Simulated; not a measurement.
# BP (F-43m): V_P-Be_B, q = −1, part 2 of 2

Wanted: the geometry of V_P-Be_B at charge −1 in BP (F-43m), and the states that it brings. We take a cell of 54 host atoms with 1 site emptied and Be put on another atom's site.

Plane-wave PAW DFT, r2SCAN; relaxation and single points of a defect supercell at fixed charge in a uniform background.

So far: Set-up; Relaxing the atoms, r2SCAN.

## (3) Single point on the relaxed structure

Level of this step: plane-wave PAW DFT, r2SCAN; single point of a charged defect supercell on the structure relaxed with r2SCAN; PAW set soft_1.

This run also reports how far each state near the gap is spread, and the spin density at the nuclei.

File qm1_M1.point/input.yaml:

```yaml
crystal:
  checkpoint: "../qm1_M1.relax.run"
  host: checkpoint
total_charge: -1
basis:
  ecutwfc: 500
  xc_grid: 2
hamiltonian:
  xc: r2scan
  pseudopotentials: { kind: paw, paw: { folder: soft_1 } }
kpoints:
  mp_grid: { grid: [2, 2, 2], shift: [0.5, 0.5, 0.5] }
magnetization:
  spin_polarized: true
  initial_magnetization: 1
  spin_locking: { lock_magnetization: hard }
scf:
  occupations: { method: fixed }
  max_iter: 60
output:
  forces: true
  eigenvalues: true
  charged_corrections:
    epsilon: 9.31
    static_epsilon: 9.42
    defect_position: [0.291667, 0.625, 0.625]
  eigenstates: { localisation: true }
  populations: true
  efg: {}
checkpoint:
  read: "../qm1_M1.relax.run"
  write: "../qm1_M1.point.run"
  compress: false
  write_wavefunctions: false
  write_every: 100000
```

Launch:

```sh
$ dft run input.yaml --threads 4 --pin off --max-ram 7536MiB --backend cpu --events-out ev --progress --plain --runs-dir out
```

Numbers of over 12 decimals in the logs are rounded to 6 here.

What it wrote:

```text
[...]
crystal.checkpoint: the structure is that of <dir>, a `relax` run, at its step 11: its result, under r2scan at a charge of -1 e; 53 atoms read, 0 with a starting moment; crystal.structure_sha256 for this input is
[...]
Crystal: 53 atoms, lattice volume = 630.129 Å³
Basis set: ecut = 500 eV, 16049 PW (Γ), exchange–correlation on 144×144×144 points (8 copies of the dense FFT grid, shifted against one another)
Bands: 159, of which v1, the nominal top of the filled ones, is band 106 counted from 1 (105 counted from 0)
Symmetry: 1 space group operations
[...]
k-points: 4 of 8 (time reversal used)
[...]
Stability of the state it starts from, as read at its close in the collinear treatment: not read, because the mixer in use, unlike msr1, does not test its closes by its own steps (another_mixer); its run was given moments
Starting moments: Σ|m| = 1 μB on 53 of 53 sites; this step starts from the density that it was given
[...]
SCF iter   1: F=—  HF=-23913.332779 eV  |F-HF|=—  |Δ(HF+E_count)|=         —  Δρ=6.32e-7 (↑6.15e-7 ↓6.32e-7)  dr2=8.43e-9  dr2_τ=1.76e-11  dr2_m=6.29e-12  M=1.000 μB ∫|m|=1.295 μB  β_m=1.20  ethr=1.27e-11  ⟨swp⟩=3.8  Hψ=2994  notcnv=0
[...]
SCF iter   2: F=-23913.332779 eV  HF=-23913.332779 eV  |F-HF|=2.98e-9  |Δ(HF+E_count)|=   2.28e-9  Δρ=4.89e-7 (↑4.80e-7 ↓4.89e-7)  dr2=5.09e-9  dr2_τ=1.01e-11  dr2_m=1.43e-12  M=1.000 μB ∫|m|=1.295 μB  ethr=3.99e-12  ⟨swp⟩=2.4  Hψ=1900  notcnv=0
SCF 1 converged in 2 iterations: F = -23913.332779 eV  dr2 = 5.09e-9
[...]
this state was not tested for a lower state beside it, because the mixer in use, unlike msr1, does not test its closes by its own steps (another_mixer; see scf.mixing.algorithm and scf.lower_state_search)
SCF converged after 2 iterations
Magnetization: 1.0000 μB (106.0000 up, 105.0000 down)
Absolute magnetization: 1.2988 μB (∫|ρ↑−ρ↓|, with the PAW one-centre terms)
[...]
Per-site moments (μB) at R_I (Å): [(0.00241946, 0.810815), (-0.000384251, 0.800792), (0.00208516, 0.809701), [... 50 left out ...]
Free energy (F): -23913.332779 eV
[...]
Internal energy: -23913.332779 eV  (E = F + TS)
E sigma→0 (E₀):  -23913.332779 eV
Fermi energy:    10.082905 (↑ 10.157641, ↓ 8.629414) eV
[...]
--- Forces (eV/Å), atoms counted from 1 ---
  atom   1  B     -0.00005157    -0.00016389    -0.00011416
  atom   2  P      0.00002443     0.00005179    -0.00028607
  [... 8 atoms left out ...]
  atom  11  P     -0.00060752    -0.00063375     0.00027931
  [... 1 atom left out ...]
  atom  13  P      0.00022607    -0.00031174     0.00036178
  [... 1 atom left out ...]
  atom  15  P     -0.00014753    -0.00019557     0.00033438
  atom  16  B     -0.00062742    -0.00006773     0.00047913
  [... 8 atoms left out ...]
  atom  25  P     -0.00018590     0.00009767     0.00033150
  [... 1 atom left out ...]
  atom  27  P     -0.00032722    -0.00017923     0.00030097
  atom  28  B     -0.00085143    -0.00000499    -0.00069801
  [... 3 atoms left out ...]
  atom  32  B      0.00017831    -0.00022327    -0.00103884
  [... 1 atom left out ...]
  atom  34  Be     0.00037068    -0.00013102    -0.00019829
  [... 16 atoms left out ...]
  atom  51  P      0.00010737    -0.00040528     0.00015023
  [... 2 atoms left out ...]
  max |Σ_I F_I| component: 6.70e-3 eV/Å
--- PAW observables at the nuclei: V_zz in 10²¹ V/m², potentials from the cell's mean, atoms counted from 1 ---
  [... 20 lines on atoms farther from the defect left out ...]
  atom  11  P  V_zz =    -5.470307   η = 0.2427   by run symmetry: allowed
            electrostatic potential = -1495.487470 V   contact ρ = 16084.642497 e/Å³   contact ρ_s (e/Å³): all electrons +0.120761, valence +0.114156
  [... 2 lines on atoms farther from the defect left out ...]
  atom  13  P  V_zz =    +1.058083   η = 0.5110   by run symmetry: allowed
[...]
atom  15  P  V_zz =    -5.715681   η = 0.1982   by run symmetry: allowed
[...]
atom  16  B  V_zz =    +0.999204   η = 0.0884   by run symmetry: allowed
[...]
atom  25  P  V_zz =    +1.056132   η = 0.5137   by run symmetry: allowed
[...]
atom  27  P  V_zz =    -5.718428   η = 0.1977   by run symmetry: allowed
[...]
atom  28  B  V_zz =    +1.001463   η = 0.0888   by run symmetry: allowed
[...]
atom  32  B  V_zz =    +1.303801   η = 0.0847   by run symmetry: allowed
[...]
atom  34  Be V_zz =    +0.656859   η = 0.0548   by run symmetry: allowed
[...]
atom  51  P  V_zz =    -0.861316   η = 0.9678   by run symmetry: allowed
[...]
--- Charged-cell corrections in eV (Makov–Payne, q = -1.000 e, ε = 9.310 of the electrons, 9.420 with the ions) ---
[...]
E_corr1          = +0.260537  (monopole, q²α_M/2εL)
  F Makov-Payne    = n/a  (the rows are of the electrons' constant alone; dft place-levels tells what screens the charge)
[...]
--- Band table (eV; the first three rows and the last of 8) ---
[...]
[... further k-points left out ...]
--- Löwdin populations: 53 sites ---
  site symbol       q [e]    m [muB]
     0      B      3.6413     0.0048
     1      P      4.3051    -0.0005
  [... 8 atoms left out ...]
    10      P      4.8403     0.0080
  [... 1 atom left out ...]
    12      P      4.2964    -0.0037
  [... 1 atom left out ...]
    14      P      4.8449     0.0069
    15      B      3.6544     0.3819
  [... 8 atoms left out ...]
    24      P      4.2963    -0.0036
  [... 1 atom left out ...]
    26      P      4.8449     0.0069
    27      B      3.6544     0.3803
  [... 3 atoms left out ...]
    31      B      3.6444     0.1520
  [... 1 atom left out ...]
    33     Be      0.5973    -0.0299
  [... 16 atoms left out ...]
    50      P      4.2921    -0.0128
  [... 2 atoms left out ...]
  spilling = 0.010183 (of n_electrons = 211.000000)
```

It took 54 s on 4 threads of Arm Neoverse V1, shared host; peak memory 2.9 GiB.

From eigenstates.tsv, first k-point; energies on the run's zero. The participation number counts the atoms that a state is spread over, of 53; bands count from 0.

| spin | band | energy (eV) | occupation | participation | largest share on | share |
| --- | --- | --- | --- | --- | --- | --- |
| down | 99 | 7.634 | 1.00 | 35.9 | B32 | 0.07 |
| down | 100 | 7.830 | 1.00 | 22.6 | B32 | 0.11 |
| down | 101 | 7.898 | 1.00 | 34.1 | P15 | 0.07 |
| down | 102 | 7.903 | 1.00 | 34.4 | P11 | 0.09 |
| down | 103 | 8.623 | 1.00 | 27.4 | P11 | 0.09 |
| down | 104 | 8.629 | 1.00 | 27.0 | P27 | 0.08 |
| down | 105 | 10.697 | 0.00 | 41.6 | B32 | 0.08 |
| down | 106 | 10.727 | 0.00 | 49.8 | B16 | 0.03 |
| down | 107 | 10.824 | 0.00 | 50.5 | P23 | 0.03 |
| down | 108 | 10.966 | 0.00 | 21.6 | B32 | 0.16 |
| down | 109 | 11.042 | 0.00 | 41.4 | B16 | 0.06 |
| up | 100 | 7.722 | 1.00 | 51.2 | P35 | 0.03 |
| up | 101 | 7.871 | 1.00 | 34.6 | P27 | 0.07 |
| up | 102 | 7.878 | 1.00 | 34.6 | P11 | 0.09 |
| up | 103 | 8.562 | 1.00 | 26.8 | P27 | 0.08 |
| up | 104 | 8.579 | 1.00 | 26.7 | P11 | 0.10 |
| up | 105 | 10.158 | 1.00 | 8.1 | B16 | 0.24 |
| up | 106 | 10.298 | 0.00 | 8.3 | B32 | 0.31 |
| up | 107 | 10.789 | 0.00 | 48.9 | P35 | 0.03 |
| up | 108 | 10.791 | 0.00 | 50.7 | P39 | 0.03 |
| up | 109 | 10.797 | 0.00 | 47.6 | B32 | 0.04 |
| up | 110 | 11.092 | 0.00 | 47.3 | B38 | 0.03 |

Valence electrons by atom (Löwdin), nearest atoms first, with the excess over far atoms of the same element, which can also hold differences between inequivalent host sites (the log counts sites from 0):

| atom | distance from the centre (Å) | electrons | excess |
| --- | --- | --- | --- |
| Be34 | 0.66 | 0.597 | - |
| P15 | 2.46 | 4.845 | 0.531 |
| P27 | 2.46 | 4.845 | 0.531 |
| P11 | 2.46 | 4.840 | 0.526 |
| B32 | 2.51 | 3.644 | 0.005 |
| B16 | 2.55 | 3.654 | 0.015 |
| B28 | 2.55 | 3.654 | 0.015 |
| P13 | 3.32 | 4.296 | -0.018 |

The largest moments in the atoms' spheres: B16 0.15, B28 0.15, B32 0.07, B40 0.02, Be34 -0.02, B48 0.01 μB.

Isotropic hyperfine couplings from the contact spin densities (Fermi contact term with core polarisation, no dipolar part), the largest:

| atom | isotope | distance from the centre (Å) | contact spin density (e/Å³) | A (MHz) |
| --- | --- | --- | --- | --- |
| B16 | 11B | 2.55 | 0.720 | 153.0 |
| B28 | 11B | 2.55 | 0.719 | 152.9 |
| B32 | 11B | 2.51 | 0.474 | 100.7 |
| B40 | 11B | 5.16 | 0.179 | 38.0 |
| B48 | 11B | 5.16 | 0.171 | 36.3 |
| B18 | 11B | 5.16 | 0.171 | 36.3 |
| P27 | 31P | 2.46 | 0.133 | 35.8 |
| P15 | 31P | 2.46 | 0.133 | 35.7 |
| P11 | 31P | 2.46 | 0.121 | 32.4 |
| P45 | 31P | 4.01 | -0.118 | -31.7 |

## (4) What came out

```
charge                                                                 : −1
total moment                                                           : 1.00 μB, locked in the input
energy gained in the first finished relaxation of this state as set up : 1.99 eV, from the randomly displaced start
largest displacement from the ideal sites                              : 0.33 Å
atoms nearest to the centre                                            : Be 0.66, P 2.46, P 2.46, P 2.46, B 2.51, B 2.55, B 2.55 Å
states at the filling edge                                             : highest filled above lowest empty
```

What this shows: At charge −1 the cell relaxes by 1.99 eV from its start (a figure that depends in part on that start) in its first finished relaxation; after the last one (r2SCAN) atoms stand up to 0.33 Å from the ideal sites. The energy fell by 1.989 eV from the randomly displaced start; against the sites as typed, Be34 ends farthest off, by 0.33 Å, once the mean shift is taken out. Under r2SCAN at a 2×2×2 shifted mesh, the highest filled level lies above the lowest empty one, over k-points or spin channels, which fixed occupations don't describe. Limits: r2SCAN makes the gap too small and tends to spread out bound carriers.

[Logs are printed without paths, hosts, clocks, repeated set-up lines and the standing remarks that a program may print on its own settings, such as how far it seeks lower states.]

[Hosts, paths, dates, database ids (printed as entryN), source tags and the programs' standing remarks are cut or masked in the printed files.]

[A defect's name tells the site on which it was built; relaxed atoms can leave that site.]

[For some hosts the program warned that the k-mesh of the response run may be too coarse for force constants and the static dielectric constant; such warnings are not shown here.]
